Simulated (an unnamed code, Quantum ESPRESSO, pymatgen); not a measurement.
# BaZnF4: a ladder of relaxations against experiment

The experiment: a structure determination of BaZnF4 (doi:10.1107/S0108768109027177, 2009; from the Crystallography Open Database) gives coordinates of symmetry Cmc2_1 and, in the standard setting, a = 4.2037 Å, b = 14.5727 Å, c = 5.8482 Å, at 290 K. Of 1 other database entry left by a screen for date, conditions and known doubts (one for each paper, copies merged, outliers from papers on other subjects dropped), 1 agrees within 0.3 % on the edges; its volume differs by -0.5 %. The paper may order the axes otherwise. The calculations give a static lattice, without the thermal and zero-point expansion that the measured cell holds, so a cell somewhat smaller than measured can be the better one. How near does each level of theory come, and at what cost?

Program: the unnamed code. Level of theory: plane-wave DFT, scalar-relativistic, without spin-orbit coupling; levels PBEsol, LDA, PBEsol-D4 and r2SCAN-D4, program as each step says. Results are calculated unless marked as measured.

**1. The starting structure**

The structure is orthorhombic, space group Cmc2_1 (No. 36). Conventional cell: a = 4.204 Å, b = 14.573 Å, c = 5.848 Å, α = 90.00°, β = 90.00°, γ = 90.00°. Nearest to Ba lie 11 F at 2.63 to 3.34 Å. Zn has 6 F at 1.96 to 2.10 Å nearest. Nearest to F lie 1 Zn at 2.00 Å and 3 Ba at 2.65 to 2.70 Å. F has 1 Zn at 1.96 Å and 3 Ba at 2.63 to 3.04 Å nearest. Nearest to F lie 2 Zn at 1.97 to 2.08 Å and 2 Ba at 2.84 Å. F has 2 Zn at 2.10 Å and 3 Ba at 2.83 to 3.34 Å nearest. Farther neighbours and most contacts between anions are not listed.

**2. PBEsol, the base run**

The work starts with PBEsol at the base settings of this series. The cutoff is 420 eV.

input.yaml

```yaml
crystal:
  lattice:
    - [2.101845, -7.286375, 0.0]
    - [2.101845, 7.286375, 0.0]
    - [0.0, 0.0, 5.84817]
  atoms:
    - { symbol: Ba, position: [0.14741, 0.85259, 0.463] }
    - { symbol: Ba, position: [0.85259, 0.14741, 0.963] }
    - { symbol: Zn, position: [0.58696, 0.41304, 0.0] }
    - { symbol: Zn, position: [0.41304, 0.58696, 0.5] }
    - { symbol: F, position: [0.6978, 0.3022, 0.2004] }
    - { symbol: F, position: [0.3022, 0.6978, 0.7004] }
    - { symbol: F, position: [0.6664, 0.3336, 0.7292] }
    - { symbol: F, position: [0.3336, 0.6664, 0.2292] }
    - { symbol: F, position: [0.5288, 0.4712, 0.3256] }
    - { symbol: F, position: [0.4712, 0.5288, 0.8256] }
    - { symbol: F, position: [0.0807, 0.9193, 0.0085] }
    - { symbol: F, position: [0.9193, 0.0807, 0.5085] }
kpoints:
  mp_grid: { grid: [7, 7, 5] }
scf:
  occupations: { method: fermi_dirac, width: 0.05 }
hamiltonian:
  xc: pbesol
  pseudopotentials: { kind: paw, paw: { folder: soft_1 }, xc_functional: pbe }
relax:
  f_tol: 0.01
  max_steps: 60
  cell: { stress_tol: 0.02 }
output:
  forces: true
  stress: true
  write_density: true
  write_potential: true
  elf: true
  volumetric_format: npy
```

Command:

```console
dft run input.yaml --threads 4 --pin off --max-ram 8192MiB --backend cpu --events-out ev --progress --plain --runs-dir out
```

Numbers of over 12 decimals in the logs are rounded to 6 here.

The program printed:

```text
Engine: dft, aarch64-unknown-linux-gnu
Pseudopotentials: kind: paw
Pseudopotential: Ba, paw, valence charge 10, recommended cutoff 420 eV (normal), soft_1/Ba.paw
Pseudopotential: Zn, paw, valence charge 12, recommended cutoff 420 eV (normal), soft_1/Zn.paw
Pseudopotential: F, paw, valence charge 7, recommended cutoff 420 eV (normal), soft_1/F.paw
Functional definition: PBEsol
  exchange = pbesol_x
  correlation = pbesol_c
Crystal: 12 atoms, lattice volume = 179.127 Å³
Basis set: ecut = 420 eV, 3457 PW (Γ), exchange–correlation on 108×108×80 points (8 copies of the dense FFT grid, shifted against one another)
Bands: 62, of which v1, the nominal top of the filled ones, is band 50 counted from 1 (49 counted from 0)
Symmetry: 4 space group operations
Space group: Cmc21 (ITA 36), of the structure as read, at distance tolerance 5.6e-5 Å
k-points: 48 of 245 (time reversal used)
Non-local potential: Ba, projectors of the file, l = 0: 3, l = 1: 2, l = 2: 2, l = 3: 2
Non-local potential: Zn, projectors of the file, l = 0: 2, l = 1: 2, l = 2: 3, l = 3: 1
Non-local potential: F, projectors of the file, l = 0: 2, l = 1: 2, l = 2: 1
PAW form: soft (Blöchl's): semilocal exchange-correlation on the pseudo side does not see the compensation charge
PAW frozen core: Ba, regenerated for the run's functional, and the local potential with it (the file was generated under x = pbe(κ = 0.804, μ = 0.219515), c = pbe(β = 0.066725))
PAW frozen core: Zn, regenerated for the run's functional, and the local potential with it (the file was generated under x = pbe(κ = 0.804, μ = 0.219515), c = pbe(β = 0.066725))
PAW frozen core: F, regenerated for the run's functional, and the local potential with it (the file was generated under x = pbe(κ = 0.804, μ = 0.219515), c = pbe(β = 0.066725))
PAW one-centre angular grid: Ba, 194 points (default); XC on 64 Gauss nodes
PAW one-centre angular grid: Zn, 590 points (default); XC on 64 Gauss nodes
PAW one-centre angular grid: F, 110 points (default); XC on 64 Gauss nodes
Initial density: superposition of atomic densities (chi_scale 0.1, normalization cell, long waves kept (reshape's long-wave potential 0.01 eV rms))
Initial wavefunctions: pseudopotential atomic-orbital guess
Functional: x = pbesol(κ = 0.804, μ = 0.123457), c = pbesol(β = 0.046)
SCF iter   1: F=—  HF=-24718.999976 eV  |F-HF|=—  |Δ(HF+E_count)|=         —  Δρ=1.75e-1  dr2=4.29e1  ethr=3.10e-3  ⟨swp⟩=15.4  Hψ=20596  notcnv=0  defer=6
preconditioner: auto → Resta (q_TF=auto, 2.476 Å⁻¹)  ε∞=5.0  [insulator: Δε(μ)=3.271 eV  Ē_g=13.516 eV  σ=0.050 eV  W_gap=1.00  n_scr=44 (ndim 8)  ℏωp=27.2 eV  f_vac=0.003  D(μ)=0.00/eV (n_scr^D=0)  ε∞_Penn≈5.0]
SCF iter   2: F=—  HF=-24707.467856 eV  |F-HF|=—  |Δ(HF+E_count)|=    1.15e1  Δρ=5.04e-2  dr2=3.79e0  ethr=3.10e-3  ⟨swp⟩=5.9  Hψ=8956  notcnv=0  defer=223
SCF iter   3: F=—  HF=-24706.354817 eV  |F-HF|=—  |Δ(HF+E_count)|=    1.11e0  Δρ=2.21e-2  dr2=1.50e0  ethr=3.10e-3  ⟨swp⟩=2.8  Hψ=5558  notcnv=0  defer=223
SCF iter   4: F=—  HF=-24705.906675 eV  |F-HF|=—  |Δ(HF+E_count)|=   4.48e-1  Δρ=1.08e-2  dr2=2.32e-1  ethr=1.50e-3  ⟨swp⟩=5.1  Hψ=6250  notcnv=0  defer=224
SCF iter   5: F=—  HF=-24705.859543 eV  |F-HF|=—  |Δ(HF+E_count)|=   4.71e-2  Δρ=4.95e-3  dr2=4.64e-2  ethr=2.32e-4  ⟨swp⟩=5.3  Hψ=6463  notcnv=0  defer=227
SCF iter   6: F=—  HF=-24705.842920 eV  |F-HF|=—  |Δ(HF+E_count)|=   1.66e-2  Δρ=1.64e-3  dr2=2.69e-3  ethr=4.64e-5  ⟨swp⟩=3.6  Hψ=5364  notcnv=0  defer=224
SCF iter   7: F=—  HF=-24705.845770 eV  |F-HF|=—  |Δ(HF+E_count)|=   2.85e-3  Δρ=6.69e-4  dr2=6.57e-4  ethr=2.69e-6  ⟨swp⟩=2.0  Hψ=5123  notcnv=0  defer=223
SCF iter   8: F=—  HF=-24705.846246 eV  |F-HF|=—  |Δ(HF+E_count)|=   4.76e-4  Δρ=5.56e-4  dr2=3.19e-4  ethr=6.57e-7  ⟨swp⟩=2.0  Hψ=5057  notcnv=0  defer=223
SCF iter   9: F=—  HF=-24705.846200 eV  |F-HF|=—  |Δ(HF+E_count)|=   4.57e-5  Δρ=8.80e-5  dr2=1.25e-5  ethr=3.19e-7  ⟨swp⟩=2.0  Hψ=4897  notcnv=0  defer=223
SCF iter  10: F=—  HF=-24705.846157 eV  |F-HF|=—  |Δ(HF+E_count)|=   4.31e-5  Δρ=1.87e-5  dr2=9.35e-7  ethr=1.25e-8  ⟨swp⟩=2.0  Hψ=5001  notcnv=0  defer=223
SCF iter  11: F=—  HF=-24705.846159 eV  |F-HF|=—  |Δ(HF+E_count)|=   1.43e-6  Δρ=1.59e-5  dr2=3.32e-7  ethr=9.35e-10  ⟨swp⟩=2.0  Hψ=5057  notcnv=0  defer=223
SCF iter  12: F=-24705.846159 eV  HF=-24705.846159 eV  |F-HF|=5.44e-9  |Δ(HF+E_count)|=   1.77e-8  Δρ=6.88e-6  dr2=6.69e-8  ethr=1.00e-10  ⟨swp⟩=6.9  Hψ=20054  notcnv=0
SCF 1 converged in 12 iterations: F = -24705.846159 eV  dr2 = 6.69e-8
  greatest PAW one-centre occupation: 0.996 electrons in one spin orbital (limit 2), on the Zn atom at site 3 (counted from 0), in its partial waves of l = 2
relax step   1: F+E_penalty+E_count = -24705.84615877 eV  Δ(F+E_penalty+E_count) = +0.000e0 eV  max|allowed force component| = 1.699e-1 eV/Å  Δτ_max = 0.0000 Å  P = -0.813 GPa  Ω = 179.127 Å³  (12 SCF iters, dr2 threshold 1.00e-7 eV, accepted)
[... from here on, the SCF cycles and remarks between the steps are left out ...]
[...]
relax step   5: F+E_penalty+E_count = -24705.87933261 eV  Δ(F+E_penalty+E_count) = -1.768e-3 eV  max|allowed force component| = 2.987e-2 eV/Å  Δτ_max = 0.0174 Å  P = +0.024 GPa  Ω = 177.058 Å³  energy of the carried Pulay correction = +5.290e-3 eV  (7 SCF iters, dr2 threshold 1.78e-7 eV, accepted)
relax step   6: F+E_penalty+E_count = -24705.87998188 eV  Δ(F+E_penalty+E_count) = -6.493e-4 eV  max|allowed force component| = 1.895e-2 eV/Å  Δτ_max = 0.0117 Å  P = +0.053 GPa  Ω = 177.052 Å³  energy of the carried Pulay correction = +5.306e-3 eV  (7 SCF iters, dr2 threshold 5.58e-8 eV, accepted)
relax step   7: F+E_penalty+E_count = -24705.87972161 eV  Δ(F+E_penalty+E_count) = +2.603e-4 eV  max|allowed force component| = 6.353e-3 eV/Å  Δτ_max = 0.0078 Å  P = -0.007 GPa  Ω = 177.228 Å³  energy of the carried Pulay correction = +4.853e-3 eV  (7 SCF iters, dr2 threshold 2.44e-8 eV, accepted)
relax step   8: F+E_penalty+E_count = -24705.87989684 eV  Δ(F+E_penalty+E_count) = -1.752e-4 eV  max|allowed force component| = 1.877e-3 eV/Å  Δτ_max = 0.0028 Å  P = +0.001 GPa  Ω = 177.190 Å³  energy of the carried Pulay correction = +4.950e-3 eV  (7 SCF iters, dr2 threshold 4.47e-9 eV, accepted)
relax step   9: F+E_penalty+E_count = -24705.87531307 eV  Δ(F+E_penalty+E_count) = +4.584e-3 eV  max|allowed force component| = 2.067e-3 eV/Å  Δτ_max = 0.0000 Å  P = -0.045 GPa  Ω = 177.190 Å³  stress off target by 6.06e-2 GPa  SCF on the basis re-selected at this cell (its energy is not comparable with the rows above)  (8 SCF iters)
relax step  10: F+E_penalty+E_count = -24705.87564497 eV  Δ(F+E_penalty+E_count) = -3.319e-4 eV  max|allowed force component| = 1.038e-3 eV/Å  Δτ_max = 0.0010 Å  P = +0.003 GPa  Ω = 177.070 Å³  energy of the carried Pulay correction = +3.102e-4 eV  (6 SCF iters, dr2 threshold 9.17e-9 eV, accepted)
relax step  11: F+E_penalty+E_count = -24705.87532589 eV  Δ(F+E_penalty+E_count) = +3.191e-4 eV  max|allowed force component| = 1.011e-3 eV/Å  Δτ_max = 0.0000 Å  P = +0.001 GPa  Ω = 177.070 Å³  stress off target by 3.01e-3 GPa  SCF on the basis re-selected at this cell (its energy is not comparable with the rows above)  (7 SCF iters)
basis re-selected at this cell: Δ(F+E_penalty+E_count) = +3.191e-4 eV, ΔP = -0.002 GPa vs the last step (what re-selecting the basis moved, of the pressure what is left beyond the Pulay correction that the steps carried, after the strain that the cell walked since its last selection, with what the two solves' SCF thresholds leave and, on support functions, any second-order correction that the steps lacked; it is no m [...]
SCF converged after 7 iterations
Free energy (F): -24705.875326 eV
Harris-Foulkes:  -24705.875326 eV  (|F-HF|=3.64e-12)
Internal energy: -24705.875326 eV  (E = F + TS)
E sigma→0 (E₀):  -24705.875326 eV
Fermi energy:    6.956893 eV
--- Per-component energies (eV) ---
  E_band       = -246.491891
  E_kinetic    = 2190.767801
  E_local      = -9920.484919  (includes V_loc(G=0)·N_el)
  E_nonlocal   = 2549.269503
  E_hartree    = 3797.952262
  E_xc         = -1155.350652
  E_vxc        = -1142.146291  (∫ρ·V_xc dr)
  E_paw        = -15533.881470  (= ΣΔE_a)
  E_vpaw       = -1519.807718  (= ΣTr[D̂ρ^β])
  E_aug_tail   = 0.005174  (compensation charges beyond the density's cutoff)
  E_ewald      = -6636.390153
  E_core_change = 2.237128  (= ΣΔE_core)
  E_smearing   = -0.000000  (= −TS)
  E_closure    = -0.000000  (closes the sum)
  Σ components = -24705.875326   (vs F -24705.875326, Δ=0.00e0)
--- Forces (eV/Å), atoms counted from 1 ---
  atom   1  Ba     0.00000000     0.00037757     0.00081448
  atom   2  Ba     0.00000000    -0.00037757     0.00081448
  atom   3  Zn    -0.00000000     0.00076401    -0.00014375
  atom   4  Zn     0.00000000    -0.00076401    -0.00014375
  atom   5  F     -0.00000000    -0.00069202     0.00044292
  atom   6  F      0.00000000     0.00069202     0.00044292
  atom   7  F      0.00000000    -0.00101148    -0.00082737
  atom   8  F     -0.00000000     0.00101148    -0.00082737
  atom   9  F      0.00000000    -0.00071214    -0.00043098
  atom  10  F      0.00000000     0.00071214    -0.00043098
  atom  11  F      0.00000000     0.00015919     0.00014417
  atom  12  F      0.00000000    -0.00015919     0.00014417
  max |Σ_I F_I| component: 1.06e-6 eV/Å
--- Stress (GPa, compression-positive) ---
        0.000520       0.000000      -0.000000
        0.000000       0.000290      -0.000000
       -0.000000      -0.000000       0.003007
  P = ⅓ Tr σ = 0.0013 GPa (0.013 kbar)
--- Band table (eV; the first three rows and the last of 48) ---
  k-point 0: bands = [... 46 lower, 3.3912, 3.4269, 3.8692, 4.4914, 9.1739, 11.5279, 12.3608, 12.7587, ... 8 higher]
  k-point 1: bands = [... 46 lower, 3.3363, 3.4192, 3.8710, 4.3916, 9.5114, 11.5080, 12.4387, 12.7373, ... 8 higher]
  k-point 2: bands = [... 46 lower, 3.3219, 3.3903, 3.9506, 4.1593, 10.3248, 11.1638, 12.5353, 12.6221, ... 8 higher]
  k-point 47: bands = [... 46 lower, 3.3283, 3.4121, 3.9824, 4.1395, 10.6478, 11.2133, 12.1274, 12.4282, ... 8 higher]
--- Relaxed structure (9 steps of the walk, 8 accepted, 2 SCFs on fresh bases) ---
  F+E_penalty+E_count = -24705.87532589 eV   max|allowed force component| = 1.011e-3 eV/Å   (the final SCF, on the basis selected at the relaxed cell)
  cell:  # Å, volume = 177.0697 Å³
    - [2.086057, -7.286269, 0.0]
    - [2.086057, 7.286269, 0.0]
    - [0.0, 0.0, 5.824826]
  atoms:
    - { symbol: Ba, position: [0.149148, 0.850852, 0.455969] }
    - { symbol: Ba, position: [0.850852, 0.149148, 0.955969] }
    - { symbol: Zn, position: [0.586393, 0.413607, -0.000886067] }
    - { symbol: Zn, position: [0.413607, 0.586393, 0.499114] }
    - { symbol: F, position: [0.699336, 0.300664, 0.196950] }
    - { symbol: F, position: [0.300664, 0.699336, 0.696950] }
    - { symbol: F, position: [0.666633, 0.333367, 0.726114] }
    - { symbol: F, position: [0.333367, 0.666633, 0.226114] }
    - { symbol: F, position: [0.531347, 0.468653, 0.331939] }
    - { symbol: F, position: [0.468653, 0.531347, 0.831939] }
    - { symbol: F, position: [0.077891, 0.922109, 0.016614] }
    - { symbol: F, position: [0.922109, 0.077891, 0.516614] }
```

Run time: 5.3 min. Hardware: 4 threads of Arm Neoverse N1, shared host; peak memory 0.83 GiB.

The PAW files were generated with PBE; the program regenerates their frozen core and local potential for this functional.

The steps of the relaxation:

| step | energy less that of the first step (eV) | largest force component (eV/Å) | pressure (GPa) | volume (Å³) |
| --- | --- | --- | --- | --- |
| 1 | 0.0000 | 0.1699 | -0.81 | 179.13 |
| 2 | -0.0096 | 0.1308 | 1.49 | 173.19 |
| 3 | -0.0308 | 0.0494 | 0.10 | 176.57 |
| 4 | -0.0314 | 0.0534 | -0.03 | 176.99 |
| 5 | -0.0332 | 0.0299 | 0.02 | 177.06 |
| 6 | -0.0338 | 0.0190 | 0.05 | 177.05 |
| 7 | -0.0336 | 0.0064 | -0.01 | 177.23 |
| 8 | -0.0337 | 0.0019 | 0.00 | 177.19 |
| 9* | -0.0292 | 0.0021 | -0.05 | 177.19 |
| 10 | -0.0295 | 0.0010 | 0.00 | 177.07 |
| 11* | -0.0292 | 0.0010 | 0.00 | 177.07 |

Relaxation steps marked * repeat the geometry before them on a plane-wave basis chosen anew for their cell, so energy and pressure can jump there. Relaxation step 2 was tried and not accepted.

The run keeps the 4 symmetry operations that it works with, so distortions that break them were not tested.

| conventional cell, symmetrised | before | after | change |
| --- | --- | --- | --- |
| a (Å) | 4.204 | 4.172 | -0.8 % |
| b (Å) | 14.573 | 14.573 | -0.0 % |
| c (Å) | 5.848 | 5.825 | -0.4 % |
| volume (Å³/atom) | 14.93 | 14.76 | -1.1 % |

The atoms that moved most (Å, as changes of fractional coordinates times the final cell):

| atom | dx | dy | dz | length |
| --- | --- | --- | --- | --- |
| F11 | 0.000 | 0.041 | 0.047 | 0.063 |
| F12 | 0.000 | -0.041 | 0.047 | 0.063 |
| F9 | 0.000 | -0.037 | 0.037 | 0.052 |
| F10 | 0.000 | 0.037 | 0.037 | 0.052 |
| Ba2 | 0.000 | 0.025 | -0.041 | 0.048 |
| Ba1 | 0.000 | -0.025 | -0.041 | 0.048 |
| F6 | 0.000 | 0.022 | -0.020 | 0.030 |
| F5 | 0.000 | -0.022 | -0.020 | 0.030 |

Final coordinates:

```xyz
12
Lattice="2.0861 -7.2863 0.0000 2.0861 7.2863 0.0000 0.0000 0.0000 5.8248" Properties=species:S:1:pos:R:3 pbc="T T T"
Ba    2.0861    5.1128    2.6559
Ba    2.0861   -5.1128    5.5684
Zn    2.0861   -1.2590   -0.0052
Zn    2.0861    1.2590    2.9073
F     2.0861   -2.9048    1.1472
F     2.0861    2.9048    4.0596
F     2.0861   -2.4283    4.2295
F     2.0861    2.4283    1.3171
F     2.0861   -0.4568    1.9335
F     2.0861    0.4568    4.8459
F     2.0861    6.1512    0.0968
F     2.0861   -6.1512    3.0092
```

Conventional cell: a = 4.1721 Å (-0.75 %), b = 14.5725 Å (0.00 %), c = 5.8248 Å (-0.40 %); volume 14.756 Å³ an atom.

PBEsol: volume error -1.1 %.

Electrostatic potential energy in the bc plane of the conventional cell at fractional x = 0.000, with atoms of Ba and Zn and F within 0.2 Å of it. With pseudopotentials it is smooth inside the atoms' cores, unlike the true potential.

Values in eV, 9 rows by 16 columns, each cell a mean:
```
  9 -20 -52 -18   9   3 -40 -15 -11   7  10  11  12  12  -9   1
 10  -3 -25  -2   7 -14   1   3 -36  -1   8   0  11  11  11  12
 11   9   5   8   1 -34   6  11  -2   5  -7 -32   8   6   7  11
  5 -16  10  11  10   1  11  11  -1 -32  -5  -8   3 -22  -8   9
 -1 -31   9  12  11  10  11   7 -12 -51  -8  10  -8 -50 -30   7
 11   6  11  12  11  10   7 -31  -6 -19   0   9  -4 -43 -22   8
 11  10   9  10 -14  -7   7 -23   4   8 -28  -5   7  -4   2  10
 10   4  -4   5 -20 -13  -6   3  11  11 -17   1  10   9   4   9
  9 -13 -43 -10   7   0 -46 -19  10  11  10  11  11  11 -25 -10
```
Columns run along b (14.6 Å; values clipped at the 3rd and 97th percentile), rows up along c (5.8 Å), edges of the conventional cell, whose origin can differ from the input's. Atoms in or near the plane, at fractional coordinates: Ba at (0.85, 0.46), Ba at (0.15, 0.96), Zn at (0.41, 0.00), Zn at (0.59, 0.50), F at (0.30, 0.20), F at (0.70, 0.70), F at (0.33, 0.73), F at (0.67, 0.23), F at (0.47, 0.33), F at (0.53, 0.83), F at (0.92, 0.02), F at (0.08, 0.52).

ELF in the bc plane of the conventional cell at fractional x = 0.000, with atoms of Ba and Zn and F within 0.2 Å of it. It is the smooth field of the valence electrons, not physical close to the nuclei.

Ten even steps from '0' (0.00) to '9' (0.86), each cell a mean:
```
10598103972000100001478730000000002688896
00499426971134310013788851013321001478874
00269999941488851115877851268863000124431
00014788511698784115888841488885100000000
02321122002797786102676411587795113321000
26887310002689984100121111488884268986200
48989730000357651000011000158852599999510
58868851000011100133110000113313883279711
48989841000000001588620000110005961059720
26888520001332103898851001234204984379710
02443100015787413886872113688612799998400
00000000037988621688972026878840378863100
00002332038868721257741038878850012112321
10147997326988621112210027898740000257874
20389999733786310001000003676410002588897
20499426951232100001133200111000003797797
```
Columns run along b (14.6 Å), rows up along c (5.8 Å), edges of the conventional cell, whose origin can differ from the input's. Atoms in or near the plane, at fractional coordinates: Ba at (0.85, 0.46), Ba at (0.15, 0.96), Zn at (0.41, 0.00), Zn at (0.59, 0.50), F at (0.30, 0.20), F at (0.70, 0.70), F at (0.33, 0.73), F at (0.67, 0.23), F at (0.47, 0.33), F at (0.53, 0.83), F at (0.92, 0.02), F at (0.08, 0.52).

**3. LDA**

LDA binds too strongly as a rule, so it should give a small cell.

input.yaml: that of step 2 with these lines changed.

```diff
@@ -23,3 +23,3 @@
 hamiltonian:
-  xc: pbesol
+  xc: lda
   pseudopotentials: { kind: paw, paw: { folder: soft_1 }, xc_functional: pbe }
@@ -32,5 +32 @@
   stress: true
-  write_density: true
-  write_potential: true
-  elf: true
-  volumetric_format: npy
```

The program printed:

```text
[...]
Crystal: 12 atoms, lattice volume = 179.127 Å³
Basis set: ecut = 420 eV, 3457 PW (Γ)
Bands: 62, of which v1, the nominal top of the filled ones, is band 50 counted from 1 (49 counted from 0)
Symmetry: 4 space group operations
[...]
k-points: 48 of 245 (time reversal used)
[...]
- { symbol: F, position: [0.700237, 0.299763, 0.203720] }
    - { symbol: F, position: [0.299763, 0.700237, 0.703720] }
    - { symbol: F, position: [0.671174, 0.328826, 0.727578] }
    - { symbol: F, position: [0.328826, 0.671174, 0.227578] }
    - { symbol: F, position: [0.529845, 0.470155, 0.327016] }
    - { symbol: F, position: [0.470155, 0.529845, 0.827016] }
    - { symbol: F, position: [0.076778, 0.923222, 0.00919488] }
    - { symbol: F, position: [0.923222, 0.076778, 0.509195] }
[key lines of the parts left out:]
SCF converged after 5 iterations
Free energy (F): -24417.482544 eV
Fermi energy:    7.504491 eV
P = ⅓ Tr σ = -0.0011 GPa (-0.011 kbar)
```

Elapsed: 6.2 min, on 4 threads; peak memory 0.77 GiB.

Conventional cell: a = 4.1319 Å (-1.71 %), b = 14.1647 Å (-2.80 %), c = 5.6960 Å (-2.60 %); volume 13.891 Å³ an atom.

LDA: volume error -6.9 %, against -1.1 % for PBEsol; the edges move by 2.80 % at most.

(Part 1 of 2 ends here.)

[Logs are printed without paths, hosts, clocks, repeated set-up lines and the standing remarks that a program may print on its own settings, such as how far it seeks lower states.]

[Hosts, paths, dates, database ids (printed as entryN), source tags and the programs' standing remarks are cut or masked in the printed files.]

[Quantum ESPRESSO's closing line is left out.]

[This study's Quantum ESPRESSO runs used version 7.5.]
